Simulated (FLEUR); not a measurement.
# ZnFe3C: parallel and opposed starts, part 2 of 2

A self-consistent run ends on one state, which hangs on the start. Several orders of ZnFe3C are started in FLEUR and their energies compared.

FLEUR MaX-R8.1; PBE; all-electron FLAPW, Dirac cores, scalar-relativistic bands.

So far. Step 2 (Order 1, typed as ferro +++): After 38 cycles the largest moment stands at 1.47 μB.

## (4) Start 3: no spin polarisation

A spinless run gives the zero against which the gain from the moments is read.

inp.xml

```
<?xml version="1.0" encoding="UTF-8" standalone="no"?>
<fleurInput fleurInputVersion="0.39">
   <comment>
      ZnFe3C
   </comment>
   <calculationSetup>
      <cutoffs Kmax="4.4" Gmax="13.2" GmaxXC="13.2" numbands="0"/>
      <scfLoop itmax="90" minDistance="0.00002" maxIterBroyd="15" imix="Anderson" alpha="0.05" precondParam="0.0" spinf="2.0" sdNocoIR="T"/>
      <coreElectrons ctail="T" frcor="F" kcrel="0" coretail_lmax="0"/>
      <xcFunctional name="pbe" relativisticCorrections="F"/>
      <magnetism jspins="1"/>
      <soc l_soc="F" theta="0.0" phi="0.0" spav="F"/>
      <expertModes spex="0" secvar="F"/>
      <geometryOptimization l_f="F" forcealpha="1.0" forcemix="BFGS" epsdisp="0.00001" epsforce="0.00001"/>
      <ldaU l_linMix="F" mixParam="0.05" spinf="1.0"/>
   </calculationSetup>
   <cell>
      <bzIntegration valenceElectrons="64.0" mode="hist" fermiSmearingEnergy="0.00110248">
         <kPointListSelection listName="default-1"/>
         <xi:include xmlns:xi="http://www.w3.org/2001/XInclude" href="kpts.xml"> </xi:include>
      </bzIntegration>
      <xi:include xmlns:xi="http://www.w3.org/2001/XInclude" href="sym.xml"> </xi:include>
      <bulkLattice scale="1.0">
         <bravaisMatrix>
            <row-1>    7.1297287982420929     0.0000000000000000     0.0000000000000000</row-1>
            <row-2>    0.0000000000000000     7.1297287982420929     0.0000000000000000</row-2>
            <row-3>    0.0000000000000000     0.0000000000000000     7.1297287982420929</row-3>
         </bravaisMatrix>
      </bulkLattice>
   </cell>
   <atomSpecies>
      <species name="Zinc (Zn)" element="Zn" atomicNumber="30">
         <mtSphere radius="2.69" gridPoints="889" logIncrement="0.014"/>
         <atomicCutoffs lmax="10" lnonsphr="8"/>
         <electronConfig flipSpins="F">
            <coreConfig>(1s1/2) (2s1/2) (2p1/2) (2p3/2) (3s1/2) (3p1/2) (3p3/2)</coreConfig>
            <valenceConfig>(4s1/2) (3d3/2) (3d5/2)</valenceConfig>
         </electronConfig>
         <energyParameters s="4" p="4" d="3" f="4"/>
      </species>
      <species name="Iron (Fe)" element="Fe" atomicNumber="26">
         <mtSphere radius="2.22" gridPoints="735" logIncrement="0.017"/>
         <atomicCutoffs lmax="8" lnonsphr="6"/>
         <electronConfig flipSpins="F">
            <coreConfig>(1s1/2) (2s1/2) (2p1/2) (2p3/2)</coreConfig>
            <valenceConfig>(3s1/2) (3p1/2) (3p3/2) (4s1/2) (3d3/2) (3d5/2)</valenceConfig>
            <stateOccupation state="(3d3/2)" spinUp="1.200000" spinDown="1.200000"/>
            <stateOccupation state="(3d5/2)" spinUp="1.800000" spinDown="1.800000"/>
         </electronConfig>
         <energyParameters s="4" p="4" d="3" f="4"/>
         <lo type="SCLO" l="0" n="3" eDeriv="0"/>
         <lo type="SCLO" l="1" n="3" eDeriv="0"/>
      </species>
      <species name="Carbon (C)" element="C" atomicNumber="6">
         <mtSphere radius="1.26" gridPoints="417" logIncrement="0.024"/>
         <atomicCutoffs lmax="6" lnonsphr="4"/>
         <electronConfig flipSpins="F">
            <coreConfig>(1s1/2)</coreConfig>
            <valenceConfig>(2s1/2) (2p1/2) (2p3/2)</valenceConfig>
            <stateOccupation state="(2p1/2)" spinUp="0.333333" spinDown="0.333333"/>
            <stateOccupation state="(2p3/2)" spinUp="0.666667" spinDown="0.666667"/>
         </electronConfig>
         <energyParameters s="2" p="2" d="3" f="4"/>
      </species>
   </atomSpecies>
   <atomGroups>
      <atomGroup species="Zinc (Zn)">
         <relPos label="                   1">.0000000000 .0000000000 .0000000000</relPos>
         <force calculate="T" relaxXYZ="TTT"/>
      </atomGroup>
      <atomGroup species="Iron (Fe)">
         <relPos label="                   2">1.000/2.000 .0000000000 1.000/2.000</relPos>
         <relPos label="                   3">.0000000000 1.000/2.000 1.000/2.000</relPos>
         <relPos label="                   4">1.000/2.000 1.000/2.000 .0000000000</relPos>
         <force calculate="T" relaxXYZ="TTT"/>
      </atomGroup>
      <atomGroup species="Carbon (C)">
         <relPos label="                   5">1.000/2.000 1.000/2.000 1.000/2.000</relPos>
         <force calculate="T" relaxXYZ="TTT"/>
      </atomGroup>
   </atomGroups>
   <output dos="F" band="F" slice="F">
      <bandDOS minEnergy="-.5*Htr" maxEnergy="0.5*Htr" sigma="0.015" storeEVData="T"/>
      <plotting iplot="0" polar="F">
         <plot TwoD="T" vec1="  1.0  0.0  0.0" vec2="  0.0  1.0  0.0" vec3="  0.0  0.0  1.0" zero="  0.0  0.0  0.0" file="plot"/>
      </plotting>
      <moessbauerParams electricFieldGradient="F" isomerShift="F" coreHyperfine="F" valenceHyperfine="F"/>
   </output>
</fleurInput>
```

crystal.txt

```
ZnFe3C
&input film=F cartesian=F /
3.77289000000  0.00000000000  0.00000000000
0.00000000000  3.77289000000  0.00000000000
0.00000000000  0.00000000000  3.77289000000
1.8897261246
1.0 1.0 1.0

5
30 0.00000000000  0.00000000000  0.00000000000
26 0.50000000000  0.00000000000  0.50000000000
26 0.00000000000  0.50000000000  0.50000000000
26 0.50000000000  0.50000000000  0.00000000000
6 0.50000000000  0.50000000000  0.50000000000

&kpt div1=8 div2=8 div3=8 gamma=T /
```

Launch:

```console
OMP_NUM_THREADS=1 inpgen -f crystal.txt > inpgen.log  # inp.xml is then edited as shown
OMP_NUM_THREADS=1 mpirun -n 4 fleur_MPI > fleur.log
```

What it wrote:

```text
[banner, memory and clock lines left out]
Welcome to FLEUR        (www.flapw.de)
      MaX-Release 8.1          (www.max-centre.eu)

 ========== k-point set info ==========
 Selected k-point list: default-1
 k-point list type: mesh
 0 x 0 x 0
 Number of k points: 36

 [... set-up left out ...]
 Iteration:     1   Distance:      25.79758918 me/bohr^3
Nuclear radius smaller than smallest radial mesh point for atom type 3 -- skipping its core isomer shift
 Iteration:     2   Distance:      19.55945143 me/bohr^3
[...]
<FermiEnergy value="0.3905932169" units="Htr"/>
         [... left out ...]
         <totalEnergy value="    -5652.6146921767" units="Htr">
            <sumOfEigenvalues value="    -3244.5129752239">
               <coreElectrons value="-3209.5639990096"/>
               <valenceElectrons value="-34.9489762143"/>
            </sumOfEigenvalues>
         [... left out ...]
            <freeEnergy value="-5652.6159463756"/>
            <extrapolationTo0K value="-5652.6153192761"/>
         </totalEnergy>
         <densityConvergence units="me/bohr^3">
            <chargeDensity spin="1" distance="0.0000067636"/>
         </densityConvergence>
      </iteration>
```

The job ended after 37 s (4 MPI ranks of Arm Neoverse V1, shared host; peak memory 0.24 GiB; 2.5 min of CPU time).

This step gave:

```
free energy                                                       : -153815.5158 eV
program's band gap on this mesh (in a metal only a level spacing) : 3.22e-4 eV
final state                                                       : non-magnetic (no spin polarisation)
```

It lies 189 meV a seeded atom over the first start.

## (5) Energies of the orders

Free energies are divided by the number of seeded atoms.

Orders:

```csv
start,final state,typed order kept,energy over the lowest (meV a seeded atom),largest sphere moment (μB),net moment (μB a primitive cell),mesh matched,CPU time (s)
ferro +++,"ferromagnetic, with opposed induced moments",yes,0,1.47,4.089,yes,483.3
no spin polarisation,non-magnetic,-,188.8,0,0,yes,149.5
```

## (6) Results

- lower run: with moments
- largest site spin moment: 1.47 μB
- next finished state: non-magnetic, 189 meV a seeded atom higher
- energy gained by spin polarisation: 189 meV a seeded atom

No opposed order could be compared. The parallel start holds moments up to 1.47 μB. 1 start gave no converged result and is missing from the ranking; where cut off, the energy had nearly settled 136 meV a seeded atom over the lowest. No antiferromagnetic order was obtained, so the session says nothing on how the moments order.

[Logs and program files are shortened in this print: banners, set-up blocks, solver, clock and traceback lines can be left out without a mark of their own.]

[Logs are printed without paths, hosts, clocks, repeated set-up lines and the standing remarks that a program may print on its own settings, such as how far it seeks lower states.]

[Hosts, paths, dates, database ids (printed as entryN), source tags and the programs' standing remarks are cut or masked in the printed files.]

[Where a cell is said to come from a database of computed structures, the database is the Materials Project.]
